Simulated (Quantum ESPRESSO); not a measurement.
# BAs: band edges, effective masses and transport, part 3 of 5

Aim: where do the bands of BAs have their extrema, how heavy are electrons and holes, and what Seebeck coefficient follows?

Quantum ESPRESSO 7.5; DFT LDA, scalar-relativistic, plane waves, GBRV ultrasoft pseudopotentials.

So far. Step 2 (A first look on a coarse mesh): The cell starts stretched (-5.9 GPa), and the mesh shows a gap of 1.08 eV. The relaxed cell has a = 3.341, c = 5.531 Å (conventional setting).

## Step 4: Ground state

The self-consistent density of the unstrained cell, on which its band runs build.

Input file scf.in:

```
&CONTROL
  calculation = 'scf'
  prefix      = 'x'
  outdir      = './tmp'
  pseudo_dir  = './pseudo'
  tprnfor     = .true.
  tstress     = .true.
/
&SYSTEM
  ibrav       = 0
  nat         = 4
  ntyp        = 2
  ecutwfc     = 40.0
  ecutrho     = 240.0
  occupations = 'fixed'
  nbnd        = 10
/
&ELECTRONS
  conv_thr         = 1.0d-12
  mixing_beta      = 0.7
  electron_maxstep = 100
/
ATOMIC_SPECIES
 B      10.8100  B.upf
 As     74.9216  As.upf
CELL_PARAMETERS angstrom
     3.340624229    0.000000000    0.000000000
    -1.670312115    2.893065447    0.000000000
     0.000000000    0.000000000    5.531452361
ATOMIC_POSITIONS crystal
 B      0.333333333   0.666666667   0.374548370
 B      0.666666667   0.333333333   0.874548370
 As     0.333333333   0.666666667   0.000450630
 As     0.666666667   0.333333333   0.500450630
K_POINTS automatic
 9 9 4 0 0 0
```

On the command line:

```console
OMP_NUM_THREADS=1 mpirun -n 4 pw.x -nk 4 -in scf.in > scf.out
```

The program printed:

```text
[banner, memory and clock lines left out]
Program PWSCF v.7.5

     Message from routine setup:
     using ibrav=0 with symmetry is DISCOURAGED, use correct ibrav instead

     G-vector sticks info

     bravais-lattice index     =            0
     lattice parameter (alat)  =       6.3129  a.u.
     unit-cell volume          =     360.7627 (a.u.)^3
     number of atoms/cell      =            4
     number of atomic types    =            2
     number of electrons       =        16.00
     number of Kohn-Sham states=           10
     kinetic-energy cutoff     =      40.0000  Ry
     charge density cutoff     =     240.0000  Ry
     scf convergence threshold =      1.0E-12
     mixing beta               =       0.7000
     number of iterations used =            8  plain     mixing
     Exchange-correlation= SLA  PZ   NOGX NOGC
                           (   1   1   0   0   0   0   0)

     celldm(1)=   6.312865  celldm(2)=   0.000000  celldm(3)=   0.000000
     celldm(4)=   0.000000  celldm(5)=   0.000000  celldm(6)=   0.000000

     crystal axes: (cart. coord. in units of alat)
               a(1) = (   1.000000   0.000000   0.000000 )
               a(2) = (  -0.500000   0.866025   0.000000 )
               a(3) = (   0.000000   0.000000   1.655814 )

     reciprocal axes: (cart. coord. in units 2 pi/alat)
               b(1) = (  1.000000  0.577350 -0.000000 )
               b(2) = (  0.000000  1.154701  0.000000 )
               b(3) = (  0.000000 -0.000000  0.603933 )

     PseudoPot. # 1 for B  read from file:
     ./pseudo/B.upf
     Pseudo is Ultrasoft + core correction, Zval =  3.0
     Using radial grid of  781 points,  4 beta functions with:
                l(1) =   0
                l(2) =   0
                l(3) =   1
                l(4) =   1
     Q(r) pseudized with  8 coefficients,  rinner =    1.100   1.100   1.100

     PseudoPot. # 2 for As read from file:
     ./pseudo/As.upf
     Pseudo is Ultrasoft + core correction, Zval =  5.0
     Using radial grid of  875 points,  6 beta functions with:
                l(1) =   0
                l(2) =   0
                l(3) =   1
                l(4) =   1
                l(5) =   2
                l(6) =   2
     Q(r) pseudized with  8 coefficients,  rinner =    1.300   1.300   1.300
                                                       1.300   1.300

     atomic species   valence    mass     pseudopotential
     B                 3.00    10.81000     B ( 1.00)
     As                5.00    74.92160     As( 1.00)

     12 Sym. Ops. (no inversion) found ( 6 have fractional translation)

   Cartesian axes

     site n.     atom                  positions (alat units)
         1        B      tau(   1) = (  -0.0000000   0.5773503   0.6201824  )
         2        B      tau(   2) = (   0.5000000   0.2886751   1.4480894  )
         3        As     tau(   3) = (  -0.0000000   0.5773503   0.0007462  )
         4        As     tau(   4) = (   0.5000000   0.2886751   0.8286532  )

     number of k points=    36
                       cart. coord. in units 2pi/alat
        k(    1) = (   0.0000000   0.0000000   0.0000000), wk =   0.0061728
        k(    2) = (   0.0000000   0.0000000   0.1509831), wk =   0.0123457
        k(    3) = (   0.0000000   0.0000000  -0.3019663), wk =   0.0061728
        k(    4) = (   0.0000000   0.1283001   0.0000000), wk =   0.0370370
        k(    5) = (   0.0000000   0.1283001   0.1509831), wk =   0.0740741
        k(    6) = (   0.0000000   0.1283001  -0.3019663), wk =   0.0370370
        k(    7) = (   0.0000000   0.2566001   0.0000000), wk =   0.0370370
        k(    8) = (   0.0000000   0.2566001   0.1509831), wk =   0.0740741
        k(    9) = (   0.0000000   0.2566001  -0.3019663), wk =   0.0370370
        k(   10) = (   0.0000000   0.3849002   0.0000000), wk =   0.0370370
        k(   11) = (   0.0000000   0.3849002   0.1509831), wk =   0.0740741
        k(   12) = (   0.0000000   0.3849002  -0.3019663), wk =   0.0370370
        k(   13) = (   0.0000000   0.5132002   0.0000000), wk =   0.0370370
        k(   14) = (   0.0000000   0.5132002   0.1509831), wk =   0.0740741
        k(   15) = (   0.0000000   0.5132002  -0.3019663), wk =   0.0370370
        k(   16) = (   0.1111111   0.1924501   0.0000000), wk =   0.0370370
[...]
k(   29) = (   0.2222222   0.3849002   0.1509831), wk =   0.0740741
        k(   30) = (   0.2222222   0.3849002  -0.3019663), wk =   0.0370370
        k(   31) = (   0.2222222   0.5132002   0.0000000), wk =   0.0740741
        k(   32) = (   0.2222222   0.5132002   0.1509831), wk =   0.1481481
        k(   33) = (   0.2222222   0.5132002  -0.3019663), wk =   0.0740741
        k(   34) = (   0.3333333   0.5773503   0.0000000), wk =   0.0123457
        k(   35) = (   0.3333333   0.5773503   0.1509831), wk =   0.0246914
        k(   36) = (   0.3333333   0.5773503  -0.3019663), wk =   0.0123457

     Dense  grid:    22647 G-vectors     FFT dimensions: (  32,  32,  54)

     Smooth grid:    12325 G-vectors     FFT dimensions: (  25,  25,  48)

     Initial potential from superposition of free atoms

     starting charge      15.9991, renormalised to      16.0000
     Starting wfcs are   16 randomized atomic wfcs

     per-process dynamical memory:    22.6 Mb

     Self-consistent Calculation

     iteration #  1     ecut=    40.00 Ry     beta= 0.70
     Davidson diagonalization with overlap
     ethr =  1.00E-02,  avg # of iterations =  2.3

     total energy              =     -92.29719251 Ry
     estimated scf accuracy    <       0.29829345 Ry

     iteration #  2     ecut=    40.00 Ry     beta= 0.70
     Davidson diagonalization with overlap
     ethr =  1.86E-03,  avg # of iterations =  2.4

     total energy              =     -92.37285591 Ry
     estimated scf accuracy    <       0.06082202 Ry

     iteration #  3     ecut=    40.00 Ry     beta= 0.70
     Davidson diagonalization with overlap
     ethr =  3.80E-04,  avg # of iterations =  2.3

     total energy              =     -92.38046581 Ry
     estimated scf accuracy    <       0.00172773 Ry

     iteration #  4     ecut=    40.00 Ry     beta= 0.70
     Davidson diagonalization with overlap
     c_bands:  1 eigenvalues not converged
     ethr =  1.08E-05,  avg # of iterations =  7.3

     total energy              =     -92.38175799 Ry
     estimated scf accuracy    <       0.00164631 Ry

     iteration #  5     ecut=    40.00 Ry     beta= 0.70
     Davidson diagonalization with overlap
     ethr =  1.03E-05,  avg # of iterations =  2.2

     total energy              =     -92.38222474 Ry
[...]
estimated scf accuracy    <       0.00000004 Ry

     iteration # 12     ecut=    40.00 Ry     beta= 0.70
     Davidson diagonalization with overlap
     ethr =  2.54E-10,  avg # of iterations =  1.0

     total energy              =     -92.38224131 Ry
     estimated scf accuracy    <       0.00000003 Ry

     iteration # 13     ecut=    40.00 Ry     beta= 0.70
     Davidson diagonalization with overlap
     ethr =  2.01E-10,  avg # of iterations =  1.2

     total energy              =     -92.38224130 Ry
     estimated scf accuracy    <       0.00000001 Ry

     iteration # 14     ecut=    40.00 Ry     beta= 0.70
     Davidson diagonalization with overlap
     ethr =  8.91E-11,  avg # of iterations =  2.6

     total energy              =     -92.38224130 Ry
     estimated scf accuracy    <          1.2E-09 Ry

     iteration # 15     ecut=    40.00 Ry     beta= 0.70
     Davidson diagonalization with overlap
     ethr =  7.26E-12,  avg # of iterations =  4.0

     total energy              =     -92.38224131 Ry
     estimated scf accuracy    <          1.7E-10 Ry

     iteration # 16     ecut=    40.00 Ry     beta= 0.70
     Davidson diagonalization with overlap
     ethr =  1.05E-12,  avg # of iterations =  4.1

     total energy              =     -92.38224131 Ry
     estimated scf accuracy    <          4.0E-10 Ry

     iteration # 17     ecut=    40.00 Ry     beta= 0.70
     Davidson diagonalization with overlap
     ethr =  1.05E-12,  avg # of iterations =  3.1

     total energy              =     -92.38224131 Ry
     estimated scf accuracy    <          8.0E-11 Ry

     iteration # 18     ecut=    40.00 Ry     beta= 0.70
     Davidson diagonalization with overlap
     ethr =  4.97E-13,  avg # of iterations =  2.1

     End of self-consistent calculation

          k = 0.0000 0.0000 0.0000 (  1521 PWs)   bands (ev):

    -6.9553  -4.1094  -0.2811   6.7501   6.7501   8.4792   8.8747   8.8747
    11.1497  11.5978

          k = 0.0000 0.0000 0.1510 (  1551 PWs)   bands (ev):

    -6.7004  -4.8606   0.9799   6.5333   6.9689   6.9689   8.3986   8.3986
    11.3270  12.0769

          k = 0.0000 0.0000-0.3020 (  1522 PWs)   bands (ev):

    -5.9588  -5.9588   3.5611   3.5611   7.5803   7.5803   7.5803   7.5803
    11.8184  11.8184

          k = 0.0000 0.1283 0.0000 (  1553 PWs)   bands (ev):

    -6.7711  -3.9452  -0.1235   5.5029   6.3479   7.7484   8.1638   8.5086
    11.1482  12.1353

          k = 0.0000 0.1283 0.1510 (  1546 PWs)   bands (ev):

    -6.5173  -4.6884   1.1141   5.7382   6.3492   6.5723   7.4511   8.0344
    11.3288  12.3668

          k = 0.0000 0.1283-0.3020 (  1536 PWs)   bands (ev):

    -5.7793  -5.7793   3.6204   3.6204   6.4338   6.4338   7.1994   7.1994
    12.0463  12.0463

          k = 0.0000 0.2566 0.0000 (  1547 PWs)   bands (ev):

    -6.2281  -3.4817   0.2980   3.4182   5.5848   5.6306   7.2863   7.7888
    10.6686  12.6685

          k = 0.0000 0.2566 0.1510 (  1550 PWs)   bands (ev):

    -5.9783  -4.1926   1.3943   3.7525   4.8002   5.8159   6.8358   7.3153
    10.5833  12.3643

          k = 0.0000 0.2566-0.3020 (  1536 PWs)   bands (ev):

    -5.2541  -5.2541   3.2893   3.2893   4.9818   4.9818   6.4617   6.4617
    11.3903  11.3903

          k = 0.0000 0.3849 0.0000 (  1555 PWs)   bands (ev):

    -5.3695  -2.8811   0.5256   2.0533   3.5324   4.9386   6.0796   7.1656
    10.2405  12.9091

          k = 0.0000 0.3849 0.1510 (  1547 PWs)   bands (ev):

    -5.1306  -3.4793   0.8680   2.6961   3.0774   5.1733   6.3896   6.6916
    10.2068  11.7563

          k = 0.0000 0.3849-0.3020 (  1538 PWs)   bands (ev):

    -4.4460  -4.4460   1.6541   1.6541   5.0674   5.0674   5.8287   5.8287
    10.8136  10.8136

          k = 0.0000 0.5132 0.0000 (  1553 PWs)   bands (ev):

    -4.3900  -2.7451   0.1803   1.8621   2.4358   4.5879   4.9718   6.8242
     9.9573  12.6197

          k = 0.0000 0.5132 0.1510 (  1537 PWs)   bands (ev):

    -4.1813  -2.9898  -0.0842   1.1588   3.5722   4.8241   5.7135   6.3498
    10.1622  11.1210

          k = 0.0000 0.5132-0.3020 (  1536 PWs)   bands (ev):

    -3.6199  -3.6199   0.2228   0.2228   5.4336   5.4336   5.4834   5.4834
    10.6039  10.6039

          k = 0.1111 0.1925 0.0000 (  1553 PWs)   bands (ev):

    -6.4071  -3.6300   0.1699   4.1325   5.4182   6.3822   7.6433   7.7384
[...]
k = 0.1111 0.1925 0.1510 (  1553 PWs)   bands (ev):

[...]
k = 0.1111 0.1925-0.3020 (  1546 PWs)   bands (ev):

[...]
k = 0.1111 0.3208 0.0000 (  1545 PWs)   bands (ev):

[...]
k = 0.1111 0.3208 0.1510 (  1544 PWs)   bands (ev):

[...]
k = 0.1111 0.3208-0.3020 (  1544 PWs)   bands (ev):

[...]
k = 0.1111 0.4491 0.0000 (  1535 PWs)   bands (ev):

[...]
k = 0.1111 0.4491 0.1510 (  1537 PWs)   bands (ev):

[...]
k = 0.1111 0.4491-0.3020 (  1542 PWs)   bands (ev):

[...]
k = 0.1111 0.5774 0.0000 (  1534 PWs)   bands (ev):

[...]
k = 0.1111 0.5774 0.1510 (  1535 PWs)   bands (ev):

[...]
k = 0.1111 0.5774-0.3020 (  1526 PWs)   bands (ev):

[...]
k = 0.2222 0.3849 0.0000 (  1538 PWs)   bands (ev):

[...]
k = 0.2222 0.3849 0.1510 (  1546 PWs)   bands (ev):

    -4.6455  -3.1224   0.7498   2.3594   3.3568   3.4973   4.9754   6.3051
    11.8491  12.1419

          k = 0.2222 0.3849-0.3020 (  1540 PWs)   bands (ev):

    -3.9979  -3.9979   1.3771   1.3771   3.9886   3.9886   5.4835   5.4835
    12.0169  12.0169

          k = 0.2222 0.5132 0.0000 (  1534 PWs)   bands (ev):

    -3.9189  -2.6744   0.6509   1.8684   2.3392   3.1866   4.7574   4.8437
    10.5534  13.4979

          k = 0.2222 0.5132 0.1510 (  1532 PWs)   bands (ev):

    -3.7323  -2.8104   0.2877   1.2420   2.5429   4.1593   4.3326   5.6320
    11.4786  12.5599

          k = 0.2222 0.5132-0.3020 (  1528 PWs)   bands (ev):

    -3.2583  -3.2583   0.4081   0.4081   3.2566   3.2566   5.8489   5.8489
    11.5954  11.5954

          k = 0.3333 0.5774 0.0000 (  1524 PWs)   bands (ev):

    -3.1334  -3.1334   1.3657   1.3657   1.6124   3.9518   3.9518   4.1931
    10.0481  15.1034

          k = 0.3333 0.5774 0.1510 (  1518 PWs)   bands (ev):

    -3.0461  -3.0461   0.7422   0.7422   1.8695   3.6031   4.9764   4.9764
    11.1737  13.1630

          k = 0.3333 0.5774-0.3020 (  1524 PWs)   bands (ev):

    -2.9474  -2.9474   0.2836   0.2836   2.5994   2.5994   5.9977   5.9977
    11.6369  11.6369

     highest occupied, lowest unoccupied level (ev):     8.8747    9.9573

!    total energy              =     -92.38224131 Ry
     estimated scf accuracy    <          7.0E-14 Ry

     The total energy is the sum of the following terms:
     one-electron contribution =      13.52250030 Ry
     hartree contribution      =       2.50502051 Ry
     xc contribution           =     -68.33300379 Ry
     ewald contribution        =     -40.07675833 Ry

     convergence has been achieved in  18 iterations

     Forces acting on atoms (cartesian axes, Ry/au):

     atom    1 type  1   force =     0.00000000    0.00000000    0.00000049
     atom    2 type  1   force =     0.00000000   -0.00000000    0.00000049
     atom    3 type  2   force =     0.00000000    0.00000000   -0.00000049
     atom    4 type  2   force =     0.00000000    0.00000000   -0.00000049

     Total force =     0.000001     Total SCF correction =     0.000000

     Computing stress (Cartesian axis) and pressure

          total   stress  (Ry/bohr**3)                   (kbar)     P=       -0.14
  -0.00000099  -0.00000000   0.00000000           -0.15       -0.00        0.00
  -0.00000000  -0.00000099   0.00000000           -0.00       -0.15        0.00
   0.00000000   0.00000000  -0.00000084            0.00        0.00       -0.12

     XML data file, charge density, pseudopotentials, collected wavefunctions
```

The job ended after 5.4 s (4 MPI ranks of Intel Xeon Platinum 8488C (Sapphire Rapids), shared host; peak memory 0.08 GiB; 21 s of CPU time).

At this level the gap is 1.08 eV on the k-mesh of the self-consistent run, which can miss the band edges.

(Part 3 of 5 ends here.)

[Launcher and loader lines and one remark on files are left out of these logs.]

[Logs are printed without paths, hosts, clocks, repeated set-up lines and the standing remarks that a program may print on its own settings, such as how far it seeks lower states.]

[Hosts, paths, dates, database ids (printed as entryN), source tags and the programs' standing remarks are cut or masked in the printed files.]
